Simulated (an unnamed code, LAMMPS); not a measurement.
## Neighbourhoods of single atoms in ionic liquid ethylpyridinium methanesulfonate with water at 300 K (87 atoms)

Density of this cell: 1.19 g/cm³. The cell holds 87 atoms: 24 C, 3 N, 45 H, 3 S and 12 O. Its edges and angles: a = 9.748 Å, b = 9.748 Å, c = 9.748 Å, α = 90.0°, β = 90.0°, γ = 90.0°. 3 ethylpyridinium, 3 methanesulfonate, 3 H2O placed at random, at 1.19 g/cm³; overlaps pushed apart, then 10 ps at 700 K with MMFF94 bonds, angles, torsions, charges and radii (Halgren, J. Comput. Chem. 17, 490 (1996)) in harmonic and 12-6 forms; SPC/E water (Berendsen, Grigera and Straatsma, J. Phys. Chem. 91, 6269 (1987)); charges of ions scaled by 0.8. Snapshot after 30 ps at 300 K and fixed volume.

Computed with the unnamed code: Kohn-Sham DFT, PBE+D4, PAW (set soft_2), plane waves; cutoff 420 eV, Γ point, fixed occupations. Geometry: the geometry as built.

The whole cell was solved; only parts of it are printed.

Local excerpt of 46 atoms (numbers count through the whole input) about O74, which bears the longest force; x, y, z are measured from there.

```csv
atom,x,y,z,distance (Å),bonds,Löwdin charge (e),Fx,Fy,Fz (eV/Å)
O74,0.00,0.00,0.00,0.00,1,-0.82,-1.60,1.67,2.25
S72,1.09,-0.67,-0.63,1.43,4,2.41,-0.40,-2.73,-1.60
O75,2.11,0.17,-1.21,2.43,1,-0.81,2.22,1.89,-0.15
C71,0.34,-1.36,-2.02,2.45,4,-0.69,-0.30,-2.69,-0.47
O73,1.63,-1.86,0.01,2.47,1,-0.82,0.69,-0.02,1.49
H78,-0.38,-0.68,-2.43,2.56,1,0.22,-0.18,0.62,-1.01
H69,-0.85,1.89,-1.61,2.62,1,0.21,0.11,0.41,-0.80
H14,-2.35,-0.01,1.19,2.63,1,0.24,0.76,-1.28,0.54
H15,-1.44,2.19,0.64,2.70,1,0.22,-0.38,-0.08,0.17
H35,-0.54,1.43,2.30,2.77,1,0.22,0.12,-0.57,-0.18
H76,-0.25,-2.24,-1.64,2.79,1,0.22,0.32,0.53,-0.28
H36,-0.37,-1.10,2.57,2.82,1,0.24,-0.34,-0.36,-0.26
C25,0.24,0.94,2.87,3.03,3,-0.07,-0.29,0.96,0.31
C26,0.29,-0.42,3.07,3.11,3,0.05,0.27,-1.13,0.70
C4,-3.01,0.78,1.00,3.26,3,0.03,-1.63,-0.54,-0.13
C5,-2.52,2.01,0.69,3.30,3,-0.09,0.52,0.00,-0.42
H77,1.17,-1.79,-2.63,3.39,1,0.18,-0.83,0.52,-0.14
H80,2.63,1.55,-2.00,3.65,1,0.38,-0.17,0.92,-0.08
C63,-0.97,2.43,-2.58,3.68,4,-0.65,0.61,-1.48,-0.66
H18,3.50,1.06,0.51,3.69,1,0.25,-1.24,-0.26,-0.14
H70,-0.27,2.06,-3.38,3.97,1,0.20,-0.81,-0.71,0.44
H27,1.36,-3.15,2.10,4.02,1,0.21,0.44,0.38,-0.19
C24,1.16,1.76,3.51,4.09,3,-0.05,0.03,0.96,-0.98
H87,2.11,-3.63,0.01,4.20,1,0.38,-0.28,-0.91,-0.28
N21,1.18,-0.99,3.94,4.23,3,0.09,0.34,0.44,-0.30
H68,-2.04,2.44,-2.88,4.29,1,0.20,0.71,-0.16,-0.12
O82,-0.78,-4.23,0.78,4.37,2,-0.76,0.23,-0.20,0.42
H81,2.25,3.11,-2.27,4.46,1,0.38,0.34,-0.99,0.12
N3,-4.35,0.46,0.92,4.47,3,0.11,2.05,-0.42,0.83
H11,-3.95,-2.10,-0.38,4.49,1,0.19,0.93,0.10,0.13
O79,2.97,2.42,-2.36,4.50,2,-0.77,0.04,0.16,-0.31
H34,1.15,2.86,3.28,4.50,1,0.22,0.05,-0.92,0.51
H12,4.01,-0.84,1.87,4.51,1,0.21,0.95,-0.20,-0.18
C6,-3.43,2.93,0.24,4.52,3,-0.05,-0.80,0.85,-1.19
H13,-3.92,-1.37,1.85,4.55,1,0.21,-0.49,0.43,0.83
H9,4.35,-1.24,-0.74,4.59,1,0.20,-0.45,-0.44,0.27
H60,-3.79,-0.48,-2.56,4.60,1,0.21,-0.17,-0.23,0.21
O65,0.87,4.10,-1.90,4.60,1,-0.76,0.94,0.18,0.20
H83,0.17,-4.54,0.83,4.62,1,0.38,-1.04,0.33,-0.58
H84,-1.17,-4.49,-0.10,4.65,1,0.38,0.95,-0.01,0.44
C8,4.51,1.36,0.55,4.74,3,0.03,0.95,0.75,-0.12
C19,2.03,-3.12,2.97,4.76,4,-0.45,-0.50,0.98,0.18
S64,-0.45,4.08,-2.51,4.81,4,2.37,-1.21,-0.64,0.17
H29,2.99,-2.59,2.82,4.86,1,0.19,-0.44,0.01,-0.21
H16,-3.06,3.84,-0.25,4.92,1,0.22,-0.07,0.08,0.47
C23,2.11,1.16,4.30,4.93,3,-0.10,1.21,0.70,1.27
```

The column of bonds counts only the pairs H-C within 1.34 Å, H-O within 1.21 Å, C-C within 1.85 Å, C-N within 1.79 Å, C-S within 2.17 Å, O-S within 1.88 Å; other neighbours, such as metal atoms beside each other in a compound, aren't counted, and periodic images can show an atom twice.

The surroundings of N21, one of the 3 N atoms, nearest first, numbered as they follow in the input and with coordinates relative to it.

```csv
atom,x,y,z,distance (Å),bonds,Löwdin charge (e),Fx,Fy,Fz (eV/Å)
N21,0.00,0.00,0.00,0.00,3,0.09,0.34,0.44,-0.30
C22,0.91,0.81,0.62,1.37,3,0.03,-1.25,-1.43,-0.20
C26,-0.88,0.57,-0.88,1.37,3,0.05,0.27,-1.13,0.70
C20,0.09,-1.50,0.20,1.52,4,-0.16,-1.48,0.42,-1.60
H32,1.48,0.30,1.39,2.05,1,0.24,0.63,0.02,0.01
H36,-1.54,-0.11,-1.37,2.07,1,0.24,-0.34,-0.36,-0.26
H30,-0.97,-1.84,0.29,2.10,1,0.22,0.57,0.04,-0.24
H31,0.53,-1.71,1.13,2.12,1,0.22,0.83,0.10,1.36
C23,0.93,2.14,0.36,2.37,3,-0.10,1.21,0.70,1.27
C25,-0.93,1.92,-1.08,2.39,3,-0.07,-0.29,0.96,0.31
C19,0.85,-2.13,-0.98,2.50,4,-0.45,-0.50,0.98,0.18
H29,1.81,-1.60,-1.13,2.67,1,0.19,-0.44,0.01,-0.21
C24,-0.02,2.74,-0.43,2.78,3,-0.05,0.03,0.96,-0.98
H27,0.19,-2.16,-1.85,2.85,1,0.21,0.44,0.38,-0.19
H77,-0.01,-0.80,3.18,3.27,1,0.18,-0.83,0.52,-0.14
H33,1.70,2.66,0.95,3.30,1,0.23,-0.24,0.38,-0.22
H35,-1.72,2.42,-1.64,3.39,1,0.22,0.12,-0.57,-0.18
H28,1.13,-3.15,-0.80,3.44,1,0.21,0.05,-1.05,0.58
H12,2.84,0.15,-2.08,3.52,1,0.21,0.95,-0.20,-0.18
H78,-1.55,0.30,3.37,3.72,1,0.22,-0.18,0.62,-1.01
O59,-3.57,-0.12,1.08,3.73,1,-0.83,1.69,-0.77,-0.28
C71,-0.84,-0.37,3.79,3.90,4,-0.69,-0.30,-2.69,-0.47
```

The column of bonds counts only the pairs H-C within 1.34 Å, H-O within 1.21 Å, C-C within 1.85 Å, C-N within 1.79 Å, C-S within 2.17 Å, O-S within 1.88 Å; other neighbours, such as metal atoms beside each other in a compound, aren't counted, and periodic images can show an atom twice.

Local excerpt of 46 atoms (numbers count through the whole input) about H51, picked at random; x, y, z are measured from there.

```csv
atom,x,y,z,distance (Å),bonds,Löwdin charge (e),Fx,Fy,Fz (eV/Å)
H51,0.00,0.00,0.00,0.00,1,0.23,0.15,-0.55,-0.24
C41,0.83,0.39,0.58,1.08,3,-0.12,-0.42,0.78,-0.97
C40,0.78,0.30,1.93,2.11,3,0.02,-0.27,0.44,0.43
C42,1.75,1.27,0.04,2.16,3,-0.03,0.29,0.27,-1.80
H28,-1.75,1.71,0.58,2.52,1,0.21,0.05,-1.05,0.58
H50,0.12,-0.27,2.51,2.53,1,0.23,-1.45,-1.13,0.57
H52,1.76,1.48,-1.09,2.55,1,0.19,-0.01,-0.32,1.66
H17,0.21,-0.56,-2.66,2.73,1,0.25,-1.28,1.12,-0.78
C7,0.91,-1.29,-2.41,2.88,3,-0.12,1.01,-0.57,0.92
H34,-2.91,-1.05,0.72,3.18,1,0.22,0.05,-0.92,0.51
C8,0.45,-2.54,-2.02,3.27,3,0.03,0.95,0.75,-0.12
N39,1.56,1.05,2.71,3.30,3,0.11,1.82,-0.51,1.04
O85,-1.86,1.22,-2.47,3.33,2,-0.75,0.03,0.33,0.47
C6,2.27,-0.97,-2.32,3.38,3,-0.05,-0.80,0.85,-1.19
C43,2.68,1.88,0.86,3.39,3,-0.08,0.50,0.38,-1.15
C19,-2.03,2.72,0.40,3.42,4,-0.45,-0.50,0.98,0.18
H29,-1.07,3.25,0.25,3.43,1,0.19,-0.44,0.01,-0.21
H33,-1.18,-2.23,2.33,3.43,1,0.23,-0.24,0.38,-0.22
H18,-0.56,-2.85,-2.05,3.55,1,0.25,-1.24,-0.26,-0.14
C24,-2.90,-2.15,0.95,3.73,3,-0.05,0.03,0.96,-0.98
C23,-1.95,-2.75,1.74,3.79,3,-0.10,1.21,0.70,1.27
C44,2.62,1.72,2.21,3.83,3,0.09,1.04,0.90,2.44
H27,-2.69,2.70,-0.47,3.84,1,0.21,0.44,0.38,-0.19
H16,2.63,-0.06,-2.81,3.85,1,0.22,-0.07,0.08,0.47
H10,0.33,3.17,-2.24,3.89,1,0.22,-1.55,-1.90,0.42
H87,-1.95,2.21,-2.55,3.90,1,0.38,-0.28,-0.91,-0.28
N3,1.34,-3.45,-1.64,4.05,3,0.11,2.05,-0.42,0.83
H86,-2.43,0.78,-3.17,4.07,1,0.38,0.43,0.76,0.24
O57,1.81,-3.49,1.27,4.13,1,-0.84,-0.31,-0.28,-0.23
C5,3.17,-1.89,-1.87,4.14,3,-0.09,0.52,0.00,-0.42
H53,3.44,2.53,0.42,4.29,1,0.24,0.19,-0.11,0.04
C4,2.69,-3.12,-1.56,4.40,3,0.03,-1.63,-0.54,-0.13
H45,0.23,1.80,-4.01,4.40,1,0.19,-0.69,-0.31,-0.86
H83,-3.89,1.30,-1.73,4.45,1,0.38,-1.04,0.33,-0.58
H46,-0.74,1.27,4.21,4.46,1,0.19,-0.31,0.03,0.59
C38,1.38,1.01,4.16,4.50,4,-0.17,-0.89,-0.72,1.28
C20,-2.79,3.35,1.58,4.64,4,-0.16,-1.48,0.42,-1.60
H31,-2.35,3.14,2.51,4.66,1,0.22,0.83,0.10,1.36
H49,1.28,-0.03,4.57,4.75,1,0.20,0.36,0.42,-0.80
O58,0.95,4.09,2.22,4.75,1,-0.84,-0.16,0.31,-0.35
H12,-0.04,-4.74,-0.70,4.80,1,0.21,0.95,-0.20,-0.18
C1,0.80,4.05,-2.50,4.82,4,-0.48,0.43,2.34,-1.05
C25,-3.81,-2.97,0.30,4.84,3,-0.07,-0.29,0.96,0.31
H13,1.77,4.47,-0.71,4.86,1,0.21,-0.49,0.43,0.83
C37,0.16,1.75,4.62,4.94,4,-0.44,-0.12,-0.49,0.41
C22,-1.97,-4.09,2.00,4.96,3,0.03,-1.25,-1.43,-0.20
```

The column of bonds counts only the pairs H-C within 1.34 Å, H-O within 1.21 Å, C-C within 1.85 Å, C-N within 1.79 Å, C-S within 2.17 Å, O-S within 1.88 Å; other neighbours, such as metal atoms beside each other in a compound, aren't counted, and periodic images can show an atom twice.

Neighbours are counted within 1.34 Å (H-C), 1.21 Å (H-O), 1.85 Å (C-C), 1.79 Å (C-N), 2.17 Å (C-S), 1.88 Å (O-S).

Length of the force by element and coordination:

```csv
element,coordination,atoms,mean length of the force (eV/Å),spread,least,most
C,all,24,1.56,0.596,0.648,2.80
C,3,15,1.48,0.515,0.669,2.80
C,4,9,1.68,0.693,0.648,2.75
H,all,45,1.01,0.507,0.221,2.52
N,all,3,1.68,0.740,0.636,2.25
O,all,12,1.33,0.957,0.350,3.23
O,1,9,1.61,0.948,0.477,3.23
O,2,3,0.481,0.0951,0.350,0.575
S,all,3,1.83,0.981,0.912,3.19
```

Löwdin charges by element and coordination (they lack the spilled electrons, 0.048 e an atom on average):

```csv
element,coordination,atoms,mean charge (e),spread,least,most
C,all,24,-0.179,0.236,-0.689,0.088
C,3,15,-0.0317,0.0647,-0.121,0.088
C,4,9,-0.425,0.210,-0.689,-0.134
H,all,45,0.236,0.058,0.181,0.381
N,all,3,0.104,0.0084,0.0925,0.112
O,all,12,-0.801,0.0303,-0.837,-0.751
O,1,9,-0.814,0.0231,-0.837,-0.759
O,2,3,-0.762,0.0082,-0.771,-0.751
S,all,3,2.37,0.0321,2.33,2.41
```

The force components of 0.83 eV/Å r.m.s. hold both thermal displacement and the mismatch between the potential that made the cell and DFT, above all in bond lengths inside molecules. The network of contacts between molecules at the start is that of the classical potential that made the cell, and needn't be the one that DFT or experiment would give. The density was typed from a rule of thumb and may lie off the real one at this temperature. Only the Γ point is sampled, in a cell whose shortest periodic width is 10 Å. The Löwdin charges lack the electrons that the projection spills, 0.048 e an atom on average.

The run (unnamed code, SCF and DOS, PBE+D4, H15C8SNO4, 87 atoms, k-mesh 1×1×1, cutoff 420 eV) took 4.9 s on 4 threads of Intel Xeon 6975P-C (Granite Rapids), shared host.

[Logs are printed without paths, hosts, clocks, repeated set-up lines and the standing remarks that a program may print on its own settings, such as how far it seeks lower states.]

[Hosts, paths, dates, database ids (printed as entryN), source tags and the programs' standing remarks are cut or masked in the printed files.]

[The MMFF94 radii named for the starting cell were scaled by 0.96; in molecules described by MMFF94, hydrogen bound to N, O or S took a small fixed 12-6 site in their place.]
